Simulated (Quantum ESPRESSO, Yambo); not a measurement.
# Quasiparticle gap of MoSe2 (P6_3/mmc) in Yambo, part 3 of 3

Aim: the G0W0 gap of MoSe2 (P6_3/mmc) on PBE, step by step.

Quantum ESPRESSO 7.5 and Yambo 5.3.0; PBE and many-body steps on it, plane waves. Known limits of the many-body steps: not at the basis limit; no spin-orbit coupling; coarse k mesh.

So far. Step 3 (Bands along the symmetry lines): The gap is 0.843 eV, as in the run before at this level. Step 4 (Empty states on the mesh, 3×3×1 mesh, 158 bands): On this mesh the gap is 1.184 eV. The earlier step found 0.843 eV, so this mesh misses an edge.

The database entry behind the starting cell has ideal inner coordinates that were not refined, so it need not match the best structure at ambient conditions.

### 6. Screening and self-energy, 3×3×1 mesh, 158 bands, screening to 95.2 eV

Now the one-shot GW correction: screening in the RPA, then the self-energy of the levels asked for.

This step: G0W0 on PBE, plane waves, norm-conserving pseudopotentials.

File gw1.in:

```
HF_and_locXC
gw0
dyson
ppa
em1d
rim_cut
RandQpts= 1000000
RandGvec= 1 RL
EXXRLvcs= 104 Ry
VXCRLvcs= 416 Ry
Chimod= "HARTREE"
% BndsRnXp
 1 | 158 |
%
NGsBlkXp= 7 Ry
% LongDrXp
 1 | 1 | 1 |
%
% GbndRnge
 1 | 158 |
%
DysSolver= "n"
ExtendOut
PPAPntXp= 27.21138 eV
% QPkrange
 1 | 1 | 61 | 64 |
 3 | 3 | 61 | 64 |
%
```

On the command line:

```
> OMP_NUM_THREADS=2 mpirun -n 4 yambo -F gw1.in -J gw1 -C gw1 > gw1.log
```

The log of the run:

```text
 Yambo, version 5.3.0

 [02] CORE Variables Setup
 =========================

  [... cell, symmetries and grids as in the set-up ...]

  [02.05] Energies & Occupations
  ==============================

  [X] === General ===
  [X] Electronic Temperature                        :  0.000000  0.000000 [eV K]
  [X] Bosonic    Temperature                        :  0.000000  0.000000 [eV K]
  [X] Finite Temperature mode                       : no
  [X] El. density                                   :  0.10267E+25 [cm-3]
  [X] Fermi Level                                   :  13.56666 [eV]

  [X] === Gaps and Widths ===
  [X] Conduction Band Min                           :  1.183936 [eV]
  [X] Valence Band Max                              :  0.000000 [eV]
  [X] Filled Bands                                  :   62
  [X] Empty Bands                                   :   63  158
  [X] Direct Gap                                    :  1.441689 [eV]
  [X] Direct Gap localized at k                     :  3
  [X] Indirect Gap                                  :  1.183936 [eV]
  [X] Indirect Gap between kpts                     :  1  3
  [X] Last valence band width                       :  1.264848 [eV]
  [X] 1st conduction band width                     :  1.309470 [eV]

 [03] Transferred momenta grid and indexing
 ==========================================

 IBZ Q-points                                      :  3
 BZ  Q-points                                      :   9

 K/Q-points units:
 rlu = crystal or reduced units; cc = cartesian coordinates; iku = interal k-units

 Q [1]          [rlu]:  0.000000  0.000000  0.000000
 Q [2]          [rlu]: -0.83903E-17  0.33333       0.0000
 Q [3]          [rlu]:  0.333333  0.333333  0.000000

 [04] Coloumb potential Random Integration (RIM)
 ===============================================

  [04.01] RIM initialization
  ==========================

  * Diagonal components only detected *

  8 x (sBL volume)        :  0.270524 [a.u.]
  sBZ random points       :  1000000
  Points outside the sBZ  :   7981908
  RL volume               :  0.304340 [a.u.]
  Integrated volume       :  0.305030 [a.u.]

  [04.02] RIM integrals
  =====================

  Gamma point sphere radius             :  0.117315 [a.u.]
  Points outside the sphere             :   799865
  [Int_sBZ(q=0) 1/q^2]*(Vol_sBZ)^(-1/3) =:  7.613050
                                 should be <:  7.795600

  Summary of Coulomb integrals for non-metallic bands |Q|[au] RIM/Bare

  Q [1] 0.100000E-4 0.976583 * Q [2] 0.389222 1.110879
  Q [3] 0.674152 1.037922

 [05] Dipoles
 ============

  [05.01] Setup: observables and procedures
  =========================================

  [WARNING] [x,Vnl] slows the Dipoles computation. To neglect it rename the ns.kb_pp file

 [06] Dynamic Dielectric Matrix (PPA)
 ====================================

 [WR./gw1//ndb.pp]---------------------------------------------------------------
  Brillouin Zone Q/K grids (IBZ/BZ)                :   3   9   3   9
  RL vectors                                       :  17459 [WF]
  Coulomb cutoff potential                         : none
  Electronic Temperature                           :  0.000000 [K]
  Bosonic    Temperature                           :  0.000000 [K]
  PPA    diel. fun.  energies                      : Perdew, Burke & Ernzerhof(X)+Perdew, Burke & Ernzerhof(C)
  wavefunctions                                    : Perdew, Burke & Ernzerhof(X)+Perdew, Burke & Ernzerhof(C)
  Global Gauge                                     : length
  X matrix size                                    :  279
  X band range                                     :    1  158
  X e/h energy range                               : -1.000000 -1.000000 [eV]
  X Time ordering                                  : R
  X Hxc Kernel                                     : HARTREE
  X Drude frequency                                :  0.000000  0.000000
  X poles                                          :  100.0000 [o/o]
  RL vectors in the sum                            :  17459
  [r,Vnl] included                                 : yes
  Field direction                                  :  0.577350E-5  0.577350E-5  0.577350E-5
  BZ energy Double Grid                            : no
  BZ energy DbGd points                            : 0
  BZ Q point size factor                           : -1.000000
  X Optical Averaged directions                    : none

 [07] Local Exchange-Correlation + Non-Local Fock
 ================================================

 [VXC] Plane waves :  116841
 [EXS] Plane waves :  14605

 QP @ state[ 1 ] K range:  1  1
 QP @ state[ 1 ] b range:   61   64
 QP @ state[ 2 ] K range:  3  3
 QP @ state[ 2 ] b range:   61   64

 [xc] Functional : Perdew, Burke & Ernzerhof(X)+Perdew, Burke & Ernzerhof(C)
 [xc] LIBXC used to calculate xc functional
  PP Number of Atomic Species                      :  2
  NLCC RL compoments                               :  116841
  PP Number of Atomic Species                      :  2
  NLCC RL compoments                               :  116841

 [xc] E_xc :  -116.8913 [Ha]
      E_xc :  -233.7827 [Ry]

  Local XC kind (lXC) : Perdew, Burke & Ernzerhof(X)+Perdew, Burke & Ernzerhof(C)
  Non-Local XC kind (nlXC) : Hartree-Fock

  Corrections @ K [1] :  [eV]
 <61|nlXC|61> = -16.92666 -0.64150E-17 <61|lXC|61> = -14.86144 -0.18882E-15
 <62|nlXC|62> = -17.34485  0.84139E-17 <62|lXC|62> = -16.90853  0.37763E-15
 <63|nlXC|63> = -11.96661 -0.28927E-17 <63|lXC|63> = -16.45466  0.28323E-15
 <64|nlXC|64> = -11.96658 -0.59177E-17 <64|lXC|64> = -16.45464  0.37763E-15

  Corrections @ K [3] :  [eV]
 <61|nlXC|61> = -16.93107  0.26146E-17 <61|lXC|61> = -16.11876  0.94408E-16
 <62|nlXC|62> = -17.41808  0.68539E-17 <62|lXC|62> = -16.69631  0.18882E-15
 <63|nlXC|63> = -12.82701 -0.66048E-17 <63|lXC|63> = -17.61151 -0.16959E-24
 <64|nlXC|64> = -12.82701 -0.24282E-17 <64|lXC|64> = -17.61151  0.94408E-16

  [07.01] Hartree-Fock occupations report
  =======================================

  [Hartree-Fock] === General ===
  [Hartree-Fock] Electronic Temperature             :  0.000000  0.000000 [eV K]
  [Hartree-Fock] Bosonic    Temperature             :  0.000000  0.000000 [eV K]
  [Hartree-Fock] Finite Temperature mode            : no
  [Hartree-Fock] El. density                        :  0.10267E+25 [cm-3]
  [Hartree-Fock] Fermi Level                        :  13.56666 [eV]

  [Hartree-Fock] === Gaps and Widths ===
  [Hartree-Fock] Conduction Band Min                :  1.293333 [eV]
  [Hartree-Fock] Valence Band Max                   : -0.436313 [eV]
  [Hartree-Fock] Filled Bands                       :   62
  [Hartree-Fock] Empty Bands                        :   63  158
  [Hartree-Fock] Direct Gap                         :  2.558181 [eV]
  [Hartree-Fock] Direct Gap localized at k          :  2
  [Hartree-Fock] Indirect Gap                       :  1.729646 [eV]
  [Hartree-Fock] Indirect Gap between kpts          :  1  2
  [Hartree-Fock] Last valence band width            :  0.828535 [eV]
  [Hartree-Fock] 1st conduction band width          :  5.688128 [eV]

 [08] Dyson equation: Newton solver
 ==================================

  [08.01] G0W0 (W PPA)
  ====================

  [  GW  ] Bands range     :    1  158
  [GW/PPA] G damping       :  0.100000 [eV]

  QP @ state[ 1 ] K range:  1  1
  QP @ state[ 1 ] b range:   61   64
  QP @ state[ 2 ] K range:  3  3
  QP @ state[ 2 ] b range:   61   64

   Sc/G bands                                       :    1  158
   Sc/G damping                                     :  0.100000 ev
   Sc bands terminator                              : no
   Sx RL components                                 :  14605

   QP @ state[ 1 ] K range                          :  1  1
   QP @ state[ 1 ] b range                          :   61   64
   QP @ state[ 2 ] K range                          :  3  3
   QP @ state[ 2 ] b range                          :   61   64
   GF energies kind                                 : Perdew, Burke & Ernzerhof(X)+Perdew, Burke & Ernzerhof(C)
   GF WF`s kind                                     : Perdew, Burke & Ernzerhof(X)+Perdew, Burke & Ernzerhof(C)
   Xs energies kind                                 : Perdew, Burke & Ernzerhof(X)+Perdew, Burke & Ernzerhof(C)
   Xs WF`s kind                                     : Perdew, Burke & Ernzerhof(X)+Perdew, Burke & Ernzerhof(C)

 [11] Game Over & Game summary
```

Hardware: 4 MPI ranks of Arm Neoverse V2, shared host.

Numbers from this step:

```yaml
g0w0_gap_on_the_points_computed: 1.734 eV
starting_gap_on_the_mesh: 1.184 eV
k_of_the_valence_top: 0, 0, 0
k_of_the_conduction_bottom: 0.3333, 0.3333, 0
least_direct_g0w0_gap_on_the_computed_points: 1.990 eV
z_at_the_valence_top: 0.7831
z_at_the_conduction_bottom: 0.7759
```

The gap on the mesh goes from 1.18 eV to 1.73 eV, a correction of +0.55 eV. The start differs from the 0.84 eV found before because the two sample other k points.

Limits: finite bands, cutoff and mesh; no spin-orbit coupling; coarse k mesh. v1 is the top filled band, c1 the lowest empty one. Levels before and after the correction, in eV, zero at the valence-band top of each column:

```csv
,conduction bottom,valence top
Kohn-Sham,1.18,0.00
G0W0,1.73,0.00
```

```csv
,level,energy (eV)
Kohn-Sham,Γ v2,-0.758
Kohn-Sham,Γ v1,0.000
Kohn-Sham,Γ c1-c2,2.493
Kohn-Sham,(0.333 0.333 0) v2,-0.469
Kohn-Sham,(0.333 0.333 0) v1,-0.258
Kohn-Sham,(0.333 0.333 0) c1-c2,1.184
G0W0,Γ v2,-1.159
G0W0,Γ v1,0.000
G0W0,Γ c1-c2,2.947
G0W0,(0.333 0.333 0) v2,-0.531
G0W0,(0.333 0.333 0) v1,-0.256
G0W0,(0.333 0.333 0) c1-c2,1.734
```

### 7. Where the time went

Times are wall times on the hardware named with each run, good to a factor of about two.

```csv
step,time,memory (GiB)
ground state,61 s,1.7
bands along the symmetry lines,52 s,1.5
empty states on the mesh,16 s,1.1
```

### 8. Summary of results

```
PBE gap                              : 0.84 eV, indirect
G0W0 gap on the mesh                 : 1.73 eV
G0W0 gap over the zone (rigid shift) : 1.39 eV
GW settings                          : 3×3×1 mesh, 158 bands, screening to 95.2 eV, Godby-Needs plasmon pole
known limits                         : not at the basis limit; no spin-orbit coupling; coarse k mesh
```

What this shows: G0W0 moves the gap on the mesh from 1.18 eV to 1.73 eV (+0.55 eV), with Z of 0.78 and 0.78 at the edges. The mesh misses the band edges by 0.34 eV in all; a rigid shift gives 1.39 eV for the zone. Only 2 of the mesh's irreducible points were corrected, so a valley elsewhere could overtake. Bands and cutoff are finite, so the gap is not at the basis limit. The miss can reach some tenths of an eV and take either sign; the mesh is an error of its own. In the G0W0 run levels were corrected at 2 k points alone, so a gap called «on the mesh» is the least over those, and an edge elsewhere would be missed. A denser mesh or path gives a starting gap of 0.84 eV: the GW mesh misses a band edge, so its gaps are not the fundamental one. The 3×3×1 mesh is coarse for this cell, which bears on the long-range parts of exchange and screening. The many-body steps are scalar-relativistic: spin-orbit coupling is not in them.

[Paths, hosts, dates, memory and timing lines, banners, echoed tables and standing remarks are left out of the program output.]

[Logs are printed without paths, hosts, clocks, repeated set-up lines and the standing remarks that a program may print on its own settings, such as how far it seeks lower states.]

[Runs of the session that timed out or met a known fault of the program may be left out.]

[Hosts, paths, dates, database ids (printed as entryN), source tags and the programs' standing remarks are cut or masked in the printed files.]
